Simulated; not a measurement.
# Angle-resolved view of monolayer PrSbTe, part 2 of 4

How far below the vacuum do the levels of monolayer PrSbTe lie, and where along the normal do they sit? Spin–orbit coupling is left out of the bands unless a step names it.

DFT, LDA+U, plane-wave PAW, default files, scalar-relativistic.

So far. Step 2 (The crystal that the slab is cut from): At this lattice the functional leaves a pressure of -4.2 GPa, which narrows the bands against the functional's own equilibrium. At the Fermi level the DOS is 0.71 states/eV a cell, and on the broadened curves Te 5p holds 51 % of the total there.

In doubt: a part-filled 4f shell, where there is one, can sit in one of many states, so energies may not be the lowest and differences between runs may mislead; derivatives with an open 4f shell can jump between states, which bears on forces and vibrations.

**3. Relaxing the atoms**

System of this step: PrSbTe. The cell holds 6 atoms: 2 Te, 2 Pr and 2 Sb. Its edges and angles: a = 4.368 Å, b = 4.368 Å, c = 22.248 Å, α = 90.0°, β = 90.0°, γ = 90.0°. It derives from PrSbTe. How the cell was made: sheets cut from a layered crystal; 1 sheet. Regions: L1, 1 atom (1 Te); L2, 1 atom (1 Pr); L3, 2 atoms (2 Sb); rest, 2 atoms (1 Pr and 1 Te). Vacuum lies along c.

The cut or typed positions aren't at rest, and spectra shift with geometry, so the relaxation comes first. A dispersion term is on. Its parameters are those fitted for PBE, a rough choice beside LDA, which binds strongly by itself.

input.yaml

```yaml
crystal:
  lattice:
    - [4.36819175, 0.0, 0.0]
    - [0.0, 4.36819175, 0.0]
    - [0.0, 0.0, 22.247606715]
  atoms:
    - { symbol: Te, position: [0.0, 0.5, 0.662885087] }
    - { symbol: Pr, position: [0.5, 0.0, 0.619387749], spin: 2.0 }
    - { symbol: Sb, position: [0.5, 0.5, 0.5] }
    - { symbol: Sb, position: [0.0, 0.0, 0.5] }
    - { symbol: Pr, position: [0.0, 0.5, 0.380612251], spin: 2.0 }
    - { symbol: Te, position: [0.5, 0.0, 0.337114913] }
magnetization:
  spin_polarized: true
kpoints:
  mp_grid: { grid: [8, 8, 1] }
scf:
  occupations: { method: fermi_dirac, width: 0.05 }
  n_extra_bands: 8
hamiltonian:
  xc: lda
  pseudopotentials: { kind: paw }
  dispersion: d3bj
  hubbard:
    projectors: ortho-atomic
    sites: [{ species: Pr, l: f, u_eff: 6 }]
output:
  forces: true
  write_potential: true
  volumetric_format: []
relax:
  f_tol: 0.03
  max_steps: 45
  cell: { fix: [c, alpha, beta] }
```

Command:

```console
dft run input.yaml --threads 4 --pin off --max-ram 14336MiB --backend cpu --events-out ev --progress --plain --runs-dir out
```

Numbers of over 12 decimals in the logs are rounded to 6 here.

Log:

```text
Warning: the band count 52 (scf.n_extra_bands) hosts the net moment |M| = 4.0000 μB (N_el = 88) but caps the reachable moment at 2·n_bands − N_el = 16.0000 μB, below the 56 bands that the automatic rule leaves for it — a moment growing past the seed, or the majority channel's smearing tail, pins there with fewer empty majority states than that count leaves; raise or omit scf.n_extra_bands unless the cap is intended
Warning: the engine holds no damping parameters fitted to this dispersion correction and functional, so the run takes those fitted to pbe (hamiltonian.dispersion, under Limitations)
[...]
Crystal: 6 atoms, lattice volume = 424.509 Å³
Basis set: ecut = 420 eV, 8355 PW (Γ)
Bands: 52, of which v1, the nominal top of the filled ones, is band 44 counted from 1 (43 counted from 0)
Symmetry: 16 space group operations
[...]
k-points: 15 of 64
[...]
Starting moments: Σ|m| = 4 μB on 2 of 6 sites
[...]
SCF iter   1: F=—  HF=-39828.039896 eV  |F-HF|=—  |Δ(HF+E_count)|=         —  Δρ=4.36e-2 (↑2.91e-2 ↓4.36e-2)  dr2=3.21e0  dr2_m=4.93e0  M=3.640 μB ∫|m|=4.139 μB  β_m=1.00  ethr=3.10e-3  ⟨swp⟩=7.1  Hψ=5977  notcnv=0
[...]
SCF iter   8: F=—  HF=-39835.613273 eV  |F-HF|=—  |Δ(HF+E_count)|=   2.53e-1  Δρ=2.89e-3 (↑2.89e-3 ↓1.09e-3)  dr2=1.19e-2  dr2_m=1.37e-2  M=4.002 μB ∫|m|=4.266 μB  β_m=0.30  ethr=1.63e-5  ⟨swp⟩=3.4  Hψ=3172  notcnv=0  defer=73
[...]
spin-set hold released at iteration 8 (site moments contracting): the magnetisation degrees of freedom join the quasi-Newton model from the next iteration; the mixer history was flushed
SCF iter   9: F=—  HF=-39835.751709 eV  |F-HF|=—  |Δ(HF+E_count)|=   1.38e-1  Δρ=2.64e-3 (↑2.64e-3 ↓8.84e-4)  dr2=5.42e-3  dr2_m=1.12e-2  M=4.003 μB ∫|m|=4.260 μB  β_m=0.65  ethr=1.36e-5  ⟨swp⟩=3.4  Hψ=2730  notcnv=0  defer=67
[...]
SCF iter  20: F=-39836.008101 eV  HF=-39836.008101 eV  |F-HF|=3.78e-10  |Δ(HF+E_count)|=  9.09e-10  Δρ=1.75e-7 (↑1.75e-7 ↓1.04e-7)  dr2=4.82e-10  dr2_m=4.68e-11  M=4.002 μB ∫|m|=4.238 μB  ethr=3.12e-12  ⟨swp⟩=7.3  Hψ=9751  notcnv=0
SCF 1 converged in 20 iterations: F = -39836.008101 eV  dr2 = 4.82e-10
[...]
relax step   1: F+E_penalty+E_count = -39836.00810141 eV  Δ(F+E_penalty+E_count) = +0.000e0 eV  max|allowed force component| = 4.608e-1 eV/Å  Δτ_max = 0.0000 Å  P = -3.127 GPa  Ω = 424.509 Å³  fix = [c, alpha, beta]  reactions: c -1.736 GPa  (20 SCF iters, dr2 threshold 1.00e-7 eV, accepted)
Crystal: 6 atoms, lattice volume = 384.436 Å³
Basis set: ecut = 420 eV, 7451 PW (Γ)
[...]
Starting moments: Σ|m| = 4 μB on 2 of 6 sites; this step starts from the density that it was given
[...]
iter 1 solved again at ethr=4.24e-4 eV; its pass at ethr=3.10e-3 eV (dr2=3.73e-1 eV) is discarded
[...]
SCF iter  10: F=-39836.598924 eV  HF=-39836.598924 eV  |F-HF|=1.27e-7  |Δ(HF+E_count)|=   1.40e-6  Δρ=6.37e-6 (↑6.37e-6 ↓3.80e-6)  dr2=3.63e-7  dr2_m=3.36e-8  M=4.000 μB ∫|m|=4.214 μB  ethr=2.15e-10  ⟨swp⟩=12.0  Hψ=13350  notcnv=0
SCF 2 converged in 10 iterations: F = -39836.598924 eV  dr2 = 3.63e-7
relax step   2: F+E_penalty+E_count = -39836.59892404 eV  Δ(F+E_penalty+E_count) = -5.908e-1 eV  max|allowed force component| = 2.908e-1 eV/Å  Δτ_max = 0.1620 Å  P = +0.283 GPa  Ω = 384.436 Å³  energy of the carried Pulay correction = +5.704e-3 eV  fix = [c, alpha, beta]  reactions: c +0.695 GPa  (10 SCF iters, dr2 threshold 6.00e-7 eV, accepted)
Crystal: 6 atoms, lattice volume = 382.047 Å³
[...]
SCF iter   2: F=—  HF=-39836.569587 eV  |F-HF|=—  |Δ(HF+E_count)|=   4.22e-2  Δρ=6.96e-3 (↑6.96e-3 ↓6.57e-3)  dr2=6.14e-2  dr2_m=1.44e-1  M=4.000 μB ∫|m|=4.218 μB  β_m=0.42  ethr=9.82e-5  ⟨swp⟩=5.1  Hψ=3084  notcnv=0  defer=3
[...]
spin=Collinear: Resta preconditioning applied to the charge; magnetization (m = ρ↑ − ρ↓) channel mixes plain (no charge-response kernel on spin).
SCF iter   3: F=—  HF=-39836.593709 eV  |F-HF|=—  |Δ(HF+E_count)|=   2.41e-2  Δρ=4.25e-3 (↑4.25e-3 ↓4.01e-3)  dr2=4.66e-3  dr2_m=5.41e-2  M=4.001 μB ∫|m|=4.216 μB  β_m=0.68  ethr=6.98e-5  ⟨swp⟩=3.0  Hψ=2863  notcnv=0  defer=62
[...]
SCF iter   8: F=-39836.613533 eV  HF=-39836.613533 eV  |F-HF|=2.96e-8  |Δ(HF+E_count)|=   3.22e-7  Δρ=1.61e-6 (↑1.61e-6 ↓1.06e-6)  dr2=3.11e-8  dr2_m=1.74e-9  M=4.001 μB ∫|m|=4.215 μB  ethr=6.82e-10  ⟨swp⟩=12.7  Hψ=12080  notcnv=0
SCF 3 converged in 8 iterations: F = -39836.613533 eV  dr2 = 3.11e-8
relax step   3: F+E_penalty+E_count = -39836.61353285 eV  Δ(F+E_penalty+E_count) = -1.461e-2 eV  max|allowed force component| = 8.861e-2 eV/Å  Δτ_max = 0.1022 Å  P = -0.073 GPa  Ω = 382.047 Å³  energy of the carried Pulay correction = +6.062e-3 eV  fix = [c, alpha, beta]  reactions: c -0.290 GPa  (8 SCF iters, dr2 threshold 6.00e-7 eV, accepted)
[...]
relax step   4: F+E_penalty+E_count = -39836.61641078 eV  Δ(F+E_penalty+E_count) = -2.878e-3 eV  max|allowed force component| = 7.983e-3 eV/Å  Δτ_max = 0.0369 Å  P = -0.020 GPa  Ω = 383.502 Å³  energy of the carried Pulay correction = +5.844e-3 eV  fix = [c, alpha, beta]  reactions: c -0.020 GPa  (6 SCF iters, dr2 threshold 4.91e-7 eV, accepted)
[...]
relax step   5: F+E_penalty+E_count = -39836.61149294 eV  Δ(F+E_penalty+E_count) = +4.918e-3 eV  max|allowed force component| = 7.646e-3 eV/Å  Δτ_max = 0.0000 Å  P = -0.026 GPa  Ω = 383.502 Å³  fix = [c, alpha, beta]  reactions: c -0.022 GPa  stress off target by 2.82e-2 GPa on what of the cell is left free  SCF on the basis re-selected at this cell (its energy is not comparable with the rows above)  (9 SCF iters)
[...]
relax step   6: F+E_penalty+E_count = -39836.61444165 eV  Δ(F+E_penalty+E_count) = -2.949e-3 eV  max|allowed force component| = 5.903e-3 eV/Å  Δτ_max = 0.0000 Å  P = -0.025 GPa  Ω = 383.502 Å³  fix = [c, alpha, beta]  reactions: c -0.019 GPa  (9 SCF iters, accepted)
[...]
SCF iter   8: F=-39836.614442 eV  HF=-39836.614442 eV  |F-HF|=5.09e-11  |Δ(HF+E_count)|=  2.18e-11  Δρ=4.73e-8 (↑4.73e-8 ↓4.69e-8)  dr2=3.89e-11  dr2_m=9.58e-13  M=-0.000 μB ∫|m|=4.247 μB  ethr=1.00e-12  ⟨swp⟩=6.1  Hψ=6295  notcnv=0
SCF 6 converged in 8 iterations: F = -39836.614442 eV  dr2 = 3.89e-11
relax step   7: F+E_penalty+E_count = -39836.61444165 eV  Δ(F+E_penalty+E_count) = +1.455e-11 eV  max|allowed force component| = 5.903e-3 eV/Å  Δτ_max = 0.0000 Å  P = -0.025 GPa  Ω = 383.502 Å³  fix = [c, alpha, beta]  reactions: c -0.019 GPa  stress off target by 2.80e-2 GPa on what of the cell is left free  SCF on the basis re-selected at this cell (its energy is not comparable with the rows above)  (8 SCF iters)
[...]
SCF converged after 8 iterations
Magnetization: -0.0000 μB (44.0000 up, 44.0000 down)
Absolute magnetization: 4.2406 μB (∫|ρ↑−ρ↓|, with the PAW one-centre terms)
[...]
Per-site moments (μB) at R_I (Å): [(-0.023194, 1.285732), (2.006848, 1.285732), (-1.1491207785252602e-8, 1.211019), (-1.1491207909011354e-8, 1.211019), (-2.006848, 1.285732), (0.023194, 1.285732)]
Free energy (F): -39836.614442 eV
[...]
Internal energy: -39836.606430 eV  (E = F + TS)
E sigma→0 (E₀):  -39836.610436 eV
Entropy (-TS):   -0.008012 eV (-1.335 meV/atom)
Fermi energy:    2.099931 eV
[...]
--- Forces (eV/Å), atoms counted from 1 ---
  atom   1  Te     0.00000000     0.00000000     0.00186297
  atom   2  Pr     0.00000000     0.00000000    -0.00590332
  atom   3  Sb     0.00000000     0.00000000    -0.00000010
  atom   4  Sb     0.00000000     0.00000000    -0.00000010
  atom   5  Pr     0.00000000     0.00000000     0.00590348
  atom   6  Te     0.00000000     0.00000000    -0.00186284
  max |Σ_I F_I| component: 9.46e-8 eV/Å
--- Stress (GPa, compression-positive) ---
       -0.028024       0.000000       0.000000
        0.000000      -0.028024       0.000000
        0.000000       0.000000      -0.019310
  P = ⅓ Tr σ = -0.0251 GPa (-0.251 kbar)
--- Band table (eV; the first three rows and the last of 30) ---
  k-point 0 ↑: bands = [... 40 lower, 1.5099, 1.5099, 1.5963, 1.5963, 2.6945, 4.3002, 4.3074, 4.4328, ... 4 higher]
  k-point 1 ↑: bands = [... 40 lower, 1.1770, 1.3359, 1.3959, 1.5567, 3.1860, 4.1792, 4.2698, 4.3845, ... 4 higher]
  k-point 2 ↑: bands = [... 40 lower, 0.9359, 0.9955, 1.4155, 1.5169, 3.8161, 3.8592, 4.0210, 4.2520, ... 4 higher]
  k-point 14 ↓: bands = [... 40 lower, 0.5215, 0.5215, 0.8210, 0.8308, 4.2673, 4.4449, 4.4449, 4.6290, ... 4 higher]
Occupation matrices written to <dir>
--- Relaxed structure (5 steps of the walk, 5 accepted, 2 SCFs on fresh bases) ---
[...]
cell:  # Å, volume = 383.5018 Å³
    - [4.151854, 0, 0.0]
    - [0, 4.151854, 0.0]
    - [0.0, 0.0, 22.247606715]
  atoms:
    - { symbol: Te, position: [0, 0.5, 0.661633], spin: -0.02 }
    - { symbol: Pr, position: [0.5, 0, 0.614570], spin: 2.01 }
    - { symbol: Sb, position: [0.5, 0.5, 0.5], spin: 0.0 }
    - { symbol: Sb, position: [0, 0, 0.5], spin: 0.0 }
    - { symbol: Pr, position: [0, 0.5, 0.385430], spin: -2.01 }
    - { symbol: Te, position: [0.5, 0, 0.338367], spin: 0.02 }
```

The job ended after 6.2 min (4 threads of Arm Neoverse V1, shared host; peak memory 2.1 GiB; 24 min of CPU time).

The steps of the relaxation:

| step | energy less that of the first step (eV) | largest force component (eV/Å) | pressure (GPa) | volume (Å³) |
| --- | --- | --- | --- | --- |
| 1 | 0.0000 | 0.4608 | -3.13 | 424.51 |
| 2 | -0.5908 | 0.2908 | 0.28 | 384.44 |
| 3 | -0.6054 | 0.0886 | -0.07 | 382.05 |
| 4 | -0.6083 | 0.0080 | -0.02 | 383.50 |
| 5* | -0.6034 | 0.0076 | -0.03 | 383.50 |
| 6 | -0.6063 | 0.0059 | -0.03 | 383.50 |
| 7* | -0.6063 | 0.0059 | -0.03 | 383.50 |

Relaxation steps marked * repeat the geometry before them on a plane-wave basis chosen anew for their cell, so energy and pressure can jump there.

| cell as run | before | after | change |
| --- | --- | --- | --- |
| a (Å) | 4.368 | 4.152 | -5.0 % |
| b (Å) | 4.368 | 4.152 | -5.0 % |

The atoms that moved most (Å, along periodic axes as changes of fractional coordinates times the final cell, across vacuum about the mean position):

| atom | dx | dy | dz | length |
| --- | --- | --- | --- | --- |
| Pr2 | 0.000 | 0.000 | -0.107 | 0.107 |
| Pr5 | 0.000 | 0.000 | 0.107 | 0.107 |
| Te6 | 0.000 | 0.000 | 0.028 | 0.028 |
| Te1 | 0.000 | 0.000 | -0.028 | 0.028 |

The relaxed structure:

```xyz
6
Lattice="4.1519 0.0000 0.0000 0.0000 4.1519 0.0000 0.0000 0.0000 22.2476" Properties=species:S:1:pos:R:3
Te    0.0000    2.0759   14.7197
Pr    2.0759    0.0000   13.6727
Sb    2.0759    2.0759   11.1238
Sb    0.0000    0.0000   11.1238
Pr    0.0000    2.0759    8.5749
Te    2.0759    0.0000    7.5279
```

This step gave:

```yaml
free_energy: -39836.6144 eV
energy_at_zero_smearing: -39836.6104 eV
smearing_term_ts: 0.008012 eV
fermi_energy: 2.100 eV
absolute_magnetization: 4.241 μB
site_moments: -0.02319, 2.007, -1.15e-8, -1.15e-8, -2.007, 0.02319 μB
symmetry_operations: 8
pressure: -0.02512 GPa
gap_on_the_k_mesh: 0.1514 eV
ionisation_potential_upper_face: 5.605 eV
upper_vacuum_level_less_the_lowest_empty_level_kohn_sham_affinity: 5.453 eV
ionisation_potential_lower_face: 5.605 eV
```

The relaxation ends with a largest force component of 0.0059 eV/Å.

**4. Bands by layer**

The main run: bands along the zone's path, the projected DOS and the planar potential.

input.yaml

```yaml
crystal:
  lattice:
    - [4.1518539001, 0.0, 0.0]
    - [0.0, 4.1518539001, 0.0]
    - [0.0, 0.0, 22.247606715]
  atoms:
    - { symbol: Te, position: [0.0, 0.5, 0.6616329533] }
    - { symbol: Pr, position: [0.5, 0.0, 0.6145700899], spin: 2.0 }
    - { symbol: Sb, position: [0.5, 0.5, 0.5] }
    - { symbol: Sb, position: [0.0, 0.0, 0.5] }
    - { symbol: Pr, position: [0.0, 0.5, 0.3854299101], spin: 2.0 }
    - { symbol: Te, position: [0.5, 0.0, 0.3383670467] }
magnetization:
  spin_polarized: true
kpoints:
  mp_grid: { grid: [10, 10, 1] }
scf:
  occupations: { method: fermi_dirac, width: 0.05 }
  n_extra_bands: 11
hamiltonian:
  xc: lda
  pseudopotentials: { kind: paw }
  hubbard:
    projectors: ortho-atomic
    sites: [{ species: Pr, l: f, u_eff: 6 }]
output:
  forces: true
  write_potential: true
  volumetric_format: []
  dos:
    projected: true
    de: 0.05
    e_range: [-30, 12]
    method: { smearing: { sigma: 0.15, scheme: gaussian } }
  eigenstates:
    kpoints:
      - [0.5, 0.5, 0.0]
      - [0.475, 0.475, 0.0]
      - [0.45, 0.45, 0.0]
      - [0.425, 0.425, 0.0]
      - [0.4, 0.4, 0.0]
      - [0.375, 0.375, 0.0]
      # [... 40 more points ...]
      - [0.5, 0.42857143, 0.0]
      - [0.5, 0.46428571, 0.0]
    e_range: [-8.0, 4.0]
    unfold:
      supercell_matrix: [[1, 0, 0], [0, 1, 0], [0, 0, 1]]
      layers:
        axis: 3
        edges: [0.158572, 0.442715, 0.442815, 0.557185, 0.557285, 0.841427]
```

Log:

```text
[...]
Crystal: 6 atoms, lattice volume = 383.502 Å³
Basis set: ecut = 420 eV, 7451 PW (Γ)
Bands: 66, of which v1, the nominal top of the filled ones, is band 44 counted from 1 (43 counted from 0)
Symmetry: 16 space group operations
[...]
k-points: 21 of 100
[...]
SCF iter   1: F=—  HF=-39834.550288 eV  |F-HF|=—  |Δ(HF+E_count)|=         —  Δρ=1.75e-2 (↑1.49e-2 ↓1.75e-2)  dr2=1.98e0  dr2_m=7.52e-1  M=4.004 μB ∫|m|=4.146 μB  β_m=0.30  ethr=3.10e-3  ⟨swp⟩=8.2  Hψ=12404  notcnv=0  defer=33
[...]
SCF iter   8: F=—  HF=-39834.178057 eV  |F-HF|=—  |Δ(HF+E_count)|=   1.85e-4  Δρ=4.99e-5 (↑4.99e-5 ↓3.64e-5)  dr2=1.03e-4  dr2_m=3.64e-7  M=4.000 μB ∫|m|=4.209 μB  β_m=0.54  ethr=9.38e-7  ⟨swp⟩=2.0  Hψ=5086  notcnv=0
Bands: 55, of which v1, the nominal top of the filled ones, is band 44 counted from 1 (43 counted from 0)
[...]
SCF iter   1: F=—  HF=-39832.670392 eV  |F-HF|=—  |Δ(HF+E_count)|=         —  Δρ=1.56e-2 (↑1.56e-2 ↓5.07e-3)  dr2=9.22e-1  dr2_m=2.54e-1  M=2.009 μB ∫|m|=5.465 μB  ethr=1.14e-6  ⟨swp⟩=12.1  Hψ=16036  notcnv=0  defer=11
[...]
SCF iter  16: F=-39834.240538 eV  HF=-39834.240538 eV  |F-HF|=7.09e-9  |Δ(HF+E_count)|=   2.53e-7  Δρ=5.25e-7 (↑5.25e-7 ↓3.67e-7)  dr2=7.71e-9  dr2_m=1.16e-10  M=4.008 μB ∫|m|=4.212 μB  ethr=6.81e-11  ⟨swp⟩=9.0  Hψ=17288  notcnv=0
SCF 1 converged in 16 iterations: F = -39834.240538 eV  dr2 = 7.71e-9
[...]
NSCF: frozen V_eff on 48 k-points
SCF converged after 24 iterations (8 of them in the search for the orbital order of the open f shells)
an eigenvalue changed by more than its tolerance at an iteration that met the thresholds in force, so the SCF went on 2 times, its first undamped step at iteration 14 of the SCF that gives the result: the last check found none over its tolerance
Magnetization: 4.0076 μB (46.0038 up, 41.9962 down)
Absolute magnetization: 4.2050 μB (∫|ρ↑−ρ↓|, with the PAW one-centre terms)
[...]
Per-site moments (μB) at R_I (Å): [(-0.025968, 1.285732), (1.996343, 1.285732), (-0.010723, 1.211019), (-0.010723, 1.211019), (1.996343, 1.285732), (-0.025968, 1.285732)]
Free energy (F): -39834.240538 eV
[...]
Internal energy: -39834.227960 eV  (E = F + TS)
E sigma→0 (E₀):  -39834.234249 eV
Entropy (-TS):   -0.012578 eV (-2.096 meV/atom)
Fermi energy:    2.135256 eV
[...]
--- Forces (eV/Å), atoms counted from 1 ---
  atom   1  Te     0.00000000     0.00000000     0.16013624
  atom   2  Pr     0.00000000     0.00000000     0.08237019
  atom   3  Sb     0.00000000     0.00000000     0.00000000
  atom   4  Sb     0.00000000     0.00000000     0.00000000
  atom   5  Pr     0.00000000     0.00000000    -0.08237019
  atom   6  Te     0.00000000     0.00000000    -0.16013624
  max |Σ_I F_I| component: 2.78e-17 eV/Å
--- Band table (eV; the first three rows and the last of 42) ---
  k-point 0 ↑: bands = [... 40 lower, 0.6237, 1.1116, 1.5001, 1.5001, 1.6107, 1.6107, 2.5632, 4.2344, ... 7 higher]
  k-point 1 ↑: bands = [... 40 lower, 0.7121, 0.8576, 1.2832, 1.3847, 1.4704, 1.5057, 2.9240, 4.1570, ... 7 higher]
  k-point 2 ↑: bands = [... 40 lower, 0.4109, 0.5586, 1.0933, 1.1478, 1.2175, 1.5004, 3.5839, 3.9513, ... 7 higher]
  k-point 20 ↓: bands = [... 40 lower, 0.8318, 0.8318, 4.8032, 4.8032, 5.4782, 5.4782, 5.4860, 5.4860, ... 7 higher]
Occupation matrices written to <dir>
```

It took 2.2 min on 4 threads; peak memory 2 GiB; 8.6 min of CPU time.

Numbers from this step:

```
free energy                                    : -39834.2405 eV
energy at zero smearing                        : -39834.2342 eV
smearing term TS                               : 0.01258 eV
Fermi energy                                   : 2.135 eV
gap by band count                              : 0.06590 eV
magnetization                                  : 4.008 μB
absolute magnetization                         : 4.205 μB
site moments                                   : -0.02597, 1.996, -0.01072, -0.01072, 1.996, -0.02597 μB
symmetry operations                            : 16
share of occupied states in no projected shell : 0.0025 of the occupied states in the window
DOS at the Fermi level                         : 1.512 states/eV/cell
```

A(k,E), total, spin up over k along the path and E. Zero: Fermi level.

Values in eV⁻¹, 12 rows by 16 columns, each cell a mean:
```
2.6 2.6 2.9 3.5 4.1 3.9 3.9 3.8 5.4 5.0 2.9 2.2 2.8 2.8 2.6 2.6
0.1 0.1 0.1 0.6 0.8 1.2 0.5 1.0 0.7 1.5 0.8 0.7 1.2 0.1 0.1 0.1
0.1 0.1 0.1 0.3 1.1 0.2 1.0 0.4 0.2 0.4 2.7 2.1 0.4 0.2 0.1 0.1
0.4 1.8 1.7 2.1 2.7 4.5 5.2 4.9 4.0 2.3 2.7 3.9 2.2 2.3 2.0 0.4
4.5 2.1 2.2 4.3 5.3 3.2 1.6 2.2 3.3 5.0 4.2 3.2 3.2 2.3 2.5 4.5
4.6 5.5 5.4 2.8 0.8 1.9 1.5 1.8 2.9 2.7 1.6 2.3 3.4 2.9 4.4 4.7
0.6 0.8 2.0 1.7 1.8 1.8 2.6 2.3 1.2 1.3 2.0 2.2 3.5 3.6 0.8 0.6
4.1 4.6 4.4 4.4 5.3 5.5 5.8 5.6 5.4 4.9 4.9 4.6 4.2 5.3 4.3 4.1
0.4 1.0 1.0 1.1 0.4 0.1 0.2 0.1 0.1 0.1 0.1 0.1 0.1 0.2 2.2 0.3
2.0 1.0 0.3 0.1 0.0 0.5 1.1 0.7 0.0 0.0 0.0 0.0 0.0 0.0 0.2 2.2
0.1 0.0 0.0 0.0 0.3 0.7 0.0 0.4 0.5 0.0 0.0 0.0 0.0 0.0 0.0 0.1
0.0 0.0 0.0 0.5 0.8 0.0 0.0 0.0 0.6 0.2 0.0 0.0 0.0 0.0 0.0 0.0
```
Columns: k along the path (Å⁻¹) from 0 to 2.58; rows upwards: E (eV) from -7.7 to 2.13.

A(k,E), total, spin dn over k along the path and E. Zero: Fermi level.

Ten even steps from '0' (0.0 eV⁻¹) to '9' (8.3 eV⁻¹), each cell a mean:
```
000001002110001351000000410000
000000100300000213000002000000
000000001011011001200011000000
000000001001210000120020000000
000000020000000000024400000000
000001011111211101235454300000
001221344579997544224400144100
443235412763125545531130000344
443212689401111355565555444454
545656431232222432534444522245
455664100010001124100013038854
000022100002233210210002630000
000000122222310001134543300000
000100001221111211100000030000
001000021000000000000000012000
001002100000000000000000002200
222210000000100000000000000232
210000000001110000000000000002
000000000020001000000000000000
000000000100000100000000000000
000000002000000010000000000000
000000010000000010000000000000
```
Columns: k along the path (Å⁻¹) from 0 to 2.58; rows upwards: E (eV) from -7.7 to 2.13.

A(k,E), top over k along the path and E. Zero: Fermi level.

Ten even steps from '0' (0.0 eV⁻¹) to '9' (7.9 eV⁻¹), each cell a mean:
```
222233344344334575332222332222
000000001200000121000002100000
000000000110001100100010000000
000000000001210000010010000000
000000000000000000012100000000
000001000011210001123344300000
001221223479898532112100144100
443233211652124444320020000344
321111489311111344454434333233
445556541222222222223333321234
566653100000000012000011047865
000011000001110000210001431000
111111222211111111235554221111
334444334445555554444444333443
000000000000000000000000000000
000000000000000000000000000000
000000000000000000000000000000
000000000000000000000000000000
000000000000000000000000000000
000000000000000000000000000000
000000000000000000000000000000
000000000000000000000000000000
```
Columns: k along the path (Å⁻¹) from 0 to 2.58; rows upwards: E (eV) from -7.7 to 2.13.

[end of part 2 of 4]

[Logs are printed without paths, hosts, clocks, repeated set-up lines and the standing remarks that a program may print on its own settings, such as how far it seeks lower states.]

[Hosts, paths, dates, database ids (printed as entryN), source tags and the programs' standing remarks are cut or masked in the printed files.]

[Maps of the electrostatic potential energy from the program leave out the sawtooth potential of an applied field or a dipole correction, so their vacuum need not be flat; work functions include it.]
